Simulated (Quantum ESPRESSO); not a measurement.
## Band extrema and thermoelectric coefficients of SrCl2

Wanted: the gap, valleys, effective masses and constant-relaxation-time transport of SrCl2.

Main program and level: Quantum ESPRESSO 7.5; DFT LDA, scalar-relativistic, plane waves, GBRV ultrasoft pseudopotentials.

### 1. Starting point

Symmetry: Fm-3m, No. 225, cubic system. Conventional cell: a = 6.977 Å, b = 6.977 Å, c = 6.977 Å, α = 90.00°, β = 90.00°, γ = 90.00°. Sr has 8 Cl at 3.02 Å nearest. Nearest to Cl lie 4 Sr at 3.02 Å. Farther neighbours and most contacts between anions are not listed.

Coordinates:

```cif
data_structure
_symmetry_space_group_name_H-M 'Fm-3m'
_symmetry_Int_Tables_number 225
_cell_length_a 6.9767
_cell_length_b 6.9767
_cell_length_c 6.9767
_cell_angle_alpha 90.000
_cell_angle_beta 90.000
_cell_angle_gamma 90.000
_cell_volume 339.59
loop_
_atom_site_label
_atom_site_type_symbol
_atom_site_symmetry_multiplicity
_atom_site_Wyckoff_symbol
_atom_site_fract_x
_atom_site_fract_y
_atom_site_fract_z
_atom_site_occupancy
Sr1 Sr 4 a 0.00000 0.00000 0.00000 1
Cl1 Cl 8 c 0.25000 0.75000 0.75000 1
```

### 2. A first look on a coarse mesh

A cheap first run: it tells metal from semiconductor and sets the mesh and the occupations of what follows.

probe.in reads:

```
 &control
    calculation='scf',
    prefix='x',
    outdir='./tmp',
    pseudo_dir='./pseudo',
    tprnfor=.true.,
    tstress=.true.,
    verbosity='high',
 /
 &system
    ibrav=0,
    nat=3,
    ntyp=2,
    ecutwfc=40.0,
    ecutrho=240.0,
    occupations='smearing',
    smearing='gaussian',
    degauss=0.01,
 /
 &electrons
    conv_thr=1.0d-07,
    mixing_beta=0.7,
    electron_maxstep=100,
 /
ATOMIC_SPECIES
 Sr     87.6200  Sr.upf
 Cl     35.4500  Cl.upf
CELL_PARAMETERS angstrom
     0.000000000    3.488350000    3.488350000
     3.488350000    0.000000000    3.488350000
     3.488350000    3.488350000    0.000000000
ATOMIC_POSITIONS crystal
 Sr     0.000000000   0.000000000   0.000000000
 Cl     0.250000000   0.250000000   0.250000000
 Cl     0.750000000   0.750000000   0.750000000
K_POINTS automatic
 4 4 4 0 0 0
```

On the command line:

```sh
> OMP_NUM_THREADS=1 mpirun -n 4 pw.x -nk 4 -in probe.in > probe.out
```

What it wrote:

```text
Program PWSCF v.7.5

     This program is part of the open-source Quantum ESPRESSO suite
     for quantum simulation of materials; please cite
         "P. Giannozzi et al., J. Phys.:Condens. Matter 21 395502 (2009);
         "P. Giannozzi et al., J. Phys.:Condens. Matter 29 465901 (2017);
         "P. Giannozzi et al., J. Chem. Phys. 152 154105 (2020);
     in publications or presentations arising from this work. More details at

     Message from routine setup:
     using ibrav=0 with symmetry is DISCOURAGED, use correct ibrav instead

     G-vector sticks info
     --------------------
     sticks:   dense  smooth     PW     G-vecs:    dense   smooth      PW
     Sum        1417     955    283                35845    19603    3119

     Using Slab Decomposition

     bravais-lattice index     =            0
     lattice parameter (alat)  =       9.3225  a.u.
     unit-cell volume          =     572.9105 (a.u.)^3
     number of atoms/cell      =            3
     number of atomic types    =            2
     number of electrons       =        24.00
     number of Kohn-Sham states=           16
     kinetic-energy cutoff     =      40.0000  Ry
     charge density cutoff     =     240.0000  Ry
     scf convergence threshold =      1.0E-07
     mixing beta               =       0.7000
     number of iterations used =            8  plain     mixing
     Exchange-correlation=  SLA  PZ   NOGX NOGC
                           (   1   1   0   0   0   0   0)

     celldm(1)=   9.322533  celldm(2)=   0.000000  celldm(3)=   0.000000
     celldm(4)=   0.000000  celldm(5)=   0.000000  celldm(6)=   0.000000

     crystal axes: (cart. coord. in units of alat)
               a(1) = (   0.000000   0.707107   0.707107 )
               a(2) = (   0.707107   0.000000   0.707107 )
               a(3) = (   0.707107   0.707107   0.000000 )

     reciprocal axes: (cart. coord. in units 2 pi/alat)
               b(1) = ( -0.707107  0.707107  0.707107 )
               b(2) = (  0.707107 -0.707107  0.707107 )
               b(3) = (  0.707107  0.707107 -0.707107 )

     PseudoPot. # 1 for Sr read from file:
     ./pseudo/Sr.upf
     Pseudo is Ultrasoft + core correction, Zval = 10.0
     Using radial grid of  883 points,  6 beta functions with:
                l(1) =   0
                l(2) =   0
                l(3) =   1
                l(4) =   1
                l(5) =   2
                l(6) =   2
     Q(r) pseudized with  6 coefficients,  rinner =    1.400   1.400   1.400
                                                       1.400   1.400

     PseudoPot. # 2 for Cl read from file:
     ./pseudo/Cl.upf
     Pseudo is Ultrasoft + core correction, Zval =  7.0
     Using radial grid of  909 points,  6 beta functions with:
                l(1) =   0
                l(2) =   0
                l(3) =   1
                l(4) =   1
                l(5) =   2
                l(6) =   2
     Q(r) pseudized with  8 coefficients,  rinner =    1.300   1.300   1.300
                                                       1.300   1.300

     atomic species   valence    mass     pseudopotential
     Sr               10.00    87.62000     Sr( 1.00)
     Cl                7.00    35.45000     Cl( 1.00)

     48 Sym. Ops., with inversion, found

                                    s                        frac. trans.

      isym =  1     identity

 cryst.   s( 1) = (     1          0          0      )
                  (     0          1          0      )
                  (     0          0          1      )

 cart.    s( 1) = (  1.0000000 -0.0000000  0.0000000 )
                  ( -0.0000000  1.0000000  0.0000000 )
                  ( -0.0000000  0.0000000  1.0000000 )

      isym =  2     180 deg rotation - cart. axis [0,0,1]

 cryst.   s( 2) = (     0          1         -1      )
                  (     1          0         -1      )
                  (     0          0         -1      )

 cart.    s( 2) = ( -1.0000000  0.0000000  0.0000000 )
                  (  0.0000000 -1.0000000  0.0000000 )
                  (  0.0000000 -0.0000000  1.0000000 )

      isym =  3     180 deg rotation - cart. axis [0,1,0]

 cryst.   s( 3) = (     0         -1          1      )
                  (     0         -1          0      )
                  (     1         -1          0      )

 cart.    s( 3) = ( -1.0000000 -0.0000000 -0.0000000 )
                  (  0.0000000  1.0000000 -0.0000000 )
                  (  0.0000000  0.0000000 -1.0000000 )

      isym =  4     180 deg rotation - cart. axis [1,0,0]

 cryst.   s( 4) = (    -1          0          0      )
                  (    -1          0          1      )
                  (    -1          1          0      )

 cart.    s( 4) = (  1.0000000  0.0000000 -0.0000000 )
                  ( -0.0000000 -1.0000000 -0.0000000 )
                  ( -0.0000000 -0.0000000 -1.0000000 )

      isym =  5     180 deg rotation - cart. axis [1,1,0]

 cryst.   s( 5) = (    -1          0          1      )
[...]
cart.    s( 5) = ( -0.0000000  1.0000000 -0.0000000 )
[...]
isym =  6     180 deg rotation - cart. axis [1,-1,0]

 cryst.   s( 6) = (     0         -1          0      )
[...]
cart.    s( 6) = (  0.0000000 -1.0000000 -0.0000000 )
[...]
isym =  7      90 deg rotation - cart. axis [0,0,-1]

 cryst.   s( 7) = (     0          1          0      )
[...]
cart.    s( 7) = (  0.0000000  1.0000000  0.0000000 )
[...]
isym =  8      90 deg rotation - cart. axis [0,0,1]

 cryst.   s( 8) = (     1          0         -1      )
[...]
cart.    s( 8) = ( -0.0000000 -1.0000000  0.0000000 )
[...]
isym =  9     180 deg rotation - cart. axis [1,0,1]

 cryst.   s( 9) = (    -1          1          0      )
[...]
cart.    s( 9) = (  0.0000000  0.0000000  1.0000000 )
[...]
isym = 10     180 deg rotation - cart. axis [-1,0,1]

 cryst.   s(10) = (     0          0         -1      )
[...]
cart.    s(10) = ( -0.0000000  0.0000000 -1.0000000 )
[...]
isym = 11      90 deg rotation - cart. axis [0,1,0]

 cryst.   s(11) = (     0          0          1      )
[...]
cart.    s(11) = ( -0.0000000 -0.0000000  1.0000000 )
[...]
isym = 12      90 deg rotation - cart. axis [0,-1,0]

 cryst.   s(12) = (     1         -1          0      )
[...]
End of self-consistent calculation

          k = 0.0000 0.0000 0.0000 (  2445 PWs)   bands (ev):

   -29.8090 -11.8406 -11.8406 -11.8406 -10.3363  -9.4581   0.7308   0.7308
     0.7308   2.5690   2.5690   2.5690   7.7929   8.7475   8.7475  11.5471

     occupation numbers
     1.0000   1.0000   1.0000   1.0000   1.0000   1.0000   1.0000   1.0000
     1.0000   1.0000   1.0000   1.0000   0.0000   0.0000   0.0000   0.0000

          k = 0.1768 0.1768-0.1768 (  2451 PWs)   bands (ev):

   -29.8073 -12.0165 -11.8481 -11.8481 -10.0439  -9.5585   0.9516   0.9516
     1.1044   1.9437   2.2522   2.2522   8.9506   9.1437   9.1437  10.4017

     occupation numbers
     1.0000   1.0000   1.0000   1.0000   1.0000   1.0000   1.0000   1.0000
     1.0000   1.0000   1.0000   1.0000   0.0000   0.0000   0.0000   0.0000

          k =-0.3536-0.3536 0.3536 (  2452 PWs)   bands (ev):

   -29.8056 -12.1461 -11.8555 -11.8555  -9.9240  -9.5188   1.2980   1.2980
     1.3515   1.5433   1.8397   1.8397   9.3800   9.3800  10.2394  10.3348

     occupation numbers
     1.0000   1.0000   1.0000   1.0000   1.0000   1.0000   1.0000   1.0000
     1.0000   1.0000   1.0000   1.0000   0.0000   0.0000   0.0000   0.0000

          k = 0.3536 0.0000 0.0000 (  2429 PWs)   bands (ev):

   -29.8067 -12.0561 -11.8585 -11.8585  -9.9157  -9.6195   0.8348   0.8348
     1.1145   1.6784   2.5770   2.5770   8.6561   9.2811   9.3190  11.2390

     occupation numbers
     1.0000   1.0000   1.0000   1.0000   1.0000   1.0000   1.0000   1.0000
     1.0000   1.0000   1.0000   1.0000   0.0000   0.0000   0.0000   0.0000

          k =-0.1768-0.5303 0.5303 (  2437 PWs)   bands (ev):

[...]
occupation numbers
[...]
k = 0.0000-0.3536 0.3536 (  2437 PWs)   bands (ev):

[...]
occupation numbers
[...]
k =-0.7071 0.0000 0.0000 (  2450 PWs)   bands (ev):

   -29.8045 -12.2113 -11.8764 -11.8764  -9.7697  -9.5343   0.0542   0.9895
     0.9895   2.5015   2.5015   2.9144   8.0708   9.7404  10.3096  10.7752

     occupation numbers
     1.0000   1.0000   1.0000   1.0000   1.0000   1.0000   1.0000   1.0000
     1.0000   1.0000   1.0000   1.0000   0.0000   0.0000   0.0000   0.0000

          k =-0.7071 0.3536 0.0000 (  2468 PWs)   bands (ev):

   -29.8045 -12.0545 -12.0545 -11.8769  -9.6414  -9.6414   0.3593   0.6135
     1.6679   1.6679   2.5911   2.8098   8.8278   9.6505   9.9146   9.9146

     occupation numbers
     1.0000   1.0000   1.0000   1.0000   1.0000   1.0000   1.0000   1.0000
     1.0000   1.0000   1.0000   1.0000   0.0000   0.0000   0.0000   0.0000

     the Fermi energy is     4.6432 ev

!    total energy              =    -137.34228348 Ry
     estimated scf accuracy    <          2.0E-09 Ry
     smearing contrib. (-TS)   =      -0.00000000 Ry
     internal energy E=F+TS    =    -137.34228348 Ry

     The total energy is F=E-TS. E is the sum of the following terms:
     one-electron contribution =     -29.39944944 Ry
     hartree contribution      =      23.13820776 Ry
     xc contribution           =     -37.09335414 Ry
     ewald contribution        =     -93.98768766 Ry

     convergence has been achieved in   8 iterations

     negative rho (up, down):  9.314E-02 0.000E+00

     Forces acting on atoms (cartesian axes, Ry/au):

     atom    1 type  1   force =     0.00000000    0.00000000   -0.00000000
     atom    2 type  2   force =    -0.00000000   -0.00000000    0.00000000
     atom    3 type  2   force =    -0.00000000   -0.00000000    0.00000000
     The non-local contrib.  to forces
     atom    1 type  1   force =     0.00000000    0.00000000    0.00000000
     atom    2 type  2   force =     0.00000000   -0.00000000    0.00000000
     atom    3 type  2   force =    -0.00000000   -0.00000000    0.00000000
     The ionic contribution  to forces
     atom    1 type  1   force =    -0.00000000   -0.00000000   -0.00000000
     atom    2 type  2   force =    -0.00000000    0.00000000   -0.00000000
     atom    3 type  2   force =     0.00000000   -0.00000000   -0.00000000
     The local contribution  to forces
     atom    1 type  1   force =     0.00000000    0.00000000    0.00000000
     atom    2 type  2   force =     0.00000000    0.00000000    0.00000000
     atom    3 type  2   force =     0.00000000    0.00000000    0.00000000
     The core correction contribution to forces
     atom    1 type  1   force =    -0.00000000   -0.00000000    0.00000000
     atom    2 type  2   force =     0.00000000   -0.00000000    0.00000000
     atom    3 type  2   force =    -0.00000000   -0.00000000   -0.00000000
     The Hubbard contrib.    to forces
     atom    1 type  1   force =     0.00000000    0.00000000    0.00000000
     atom    2 type  2   force =     0.00000000    0.00000000    0.00000000
     atom    3 type  2   force =     0.00000000    0.00000000    0.00000000
     The SCF correction term to forces
     atom    1 type  1   force =    -0.00000000    0.00000000    0.00000000
     atom    2 type  2   force =     0.00000000   -0.00000000   -0.00000000
     atom    3 type  2   force =    -0.00000000    0.00000000    0.00000000

     Total force =     0.000000     Total SCF correction =     0.000000

     Computing stress (Cartesian axis) and pressure

     negative rho (up, down):  9.314E-02 0.000E+00
          total   stress  (Ry/bohr**3)                   (kbar)     P=      -28.76
  -0.00019554   0.00000000   0.00000000          -28.76        0.00        0.00
   0.00000000  -0.00019554   0.00000000            0.00      -28.76        0.00
   0.00000000   0.00000000  -0.00019554            0.00        0.00      -28.76

     kinetic stress (kbar)   7377.91     -0.00      0.00
                               -0.00   7377.91      0.00
                                0.00      0.00   7377.91

     local   stress (kbar)  -5867.34      0.00      0.00
                                0.00  -5867.34      0.00
                                0.00      0.00  -5867.34

     nonloc. stress (kbar)   6741.79     -0.00     -0.00
                               -0.00   6741.79     -0.00
                               -0.00     -0.00   6741.79

     hartree stress (kbar)   1980.38      0.00      0.00
                                0.00   1980.38      0.00
                                0.00      0.00   1980.38

     exc-cor stress (kbar)   2338.77      0.00      0.00
                                0.00   2338.77      0.00
                                0.00      0.00   2338.77

     corecor stress (kbar)  -4555.93     -0.00      0.00
                               -0.00  -4555.93      0.00
                                0.00      0.00  -4555.93

     ewald   stress (kbar)  -8044.34      0.00      0.00
                                0.00  -8044.34      0.00
                                0.00      0.00  -8044.34

     hubbard stress (kbar)      0.00      0.00      0.00
                                0.00      0.00      0.00
                                0.00      0.00      0.00

     DFT-D   stress (kbar)      0.00      0.00      0.00
[...]
XDM     stress (kbar)      0.00      0.00      0.00
[...]
dft-nl  stress (kbar)      0.00      0.00      0.00
                                0.00      0.00      0.00
                                0.00      0.00      0.00

     TS-vdW  stress (kbar)      0.00      0.00      0.00
                                0.00      0.00      0.00
                                0.00      0.00      0.00

     MDB     stress (kbar)      0.00      0.00      0.00
                                0.00      0.00      0.00
                                0.00      0.00      0.00

     3D-RISM stress (kbar)      0.00      0.00      0.00
                                0.00      0.00      0.00
                                0.00      0.00      0.00

     Writing all to output data dir ./tmp/x.save/ :
     XML data file, charge density, pseudopotentials, collected wavefunctions

   JOB DONE.
```

Run time: 5.9 s. Hardware: 4 MPI ranks of Arm Neoverse N1, shared host; peak memory 0.09 GiB; 23 s of CPU time.

A gap read on the k-mesh alone can miss the band edges.

Numbers from this step:

| Quantity | Value |
| --- | --- |
| free energy | -1868.6370 eV |
| energy per atom | -622.8790 eV |
| volume per atom | 28.30 Å³ |
| pressure | -2.876 GPa |
| gap on the ground-state mesh | 4.879 eV |

The cell starts stretched (-2.9 GPa), and the mesh shows a gap of 4.88 eV.

[end of part 1 of 5]

[Launcher and loader lines and one remark on files are left out of these logs.]

[Logs are printed without paths, hosts, clocks, repeated set-up lines and the standing remarks that a program may print on its own settings, such as how far it seeks lower states.]

[Hosts, paths, dates, database ids (printed as entryN), source tags and the programs' standing remarks are cut or masked in the printed files.]
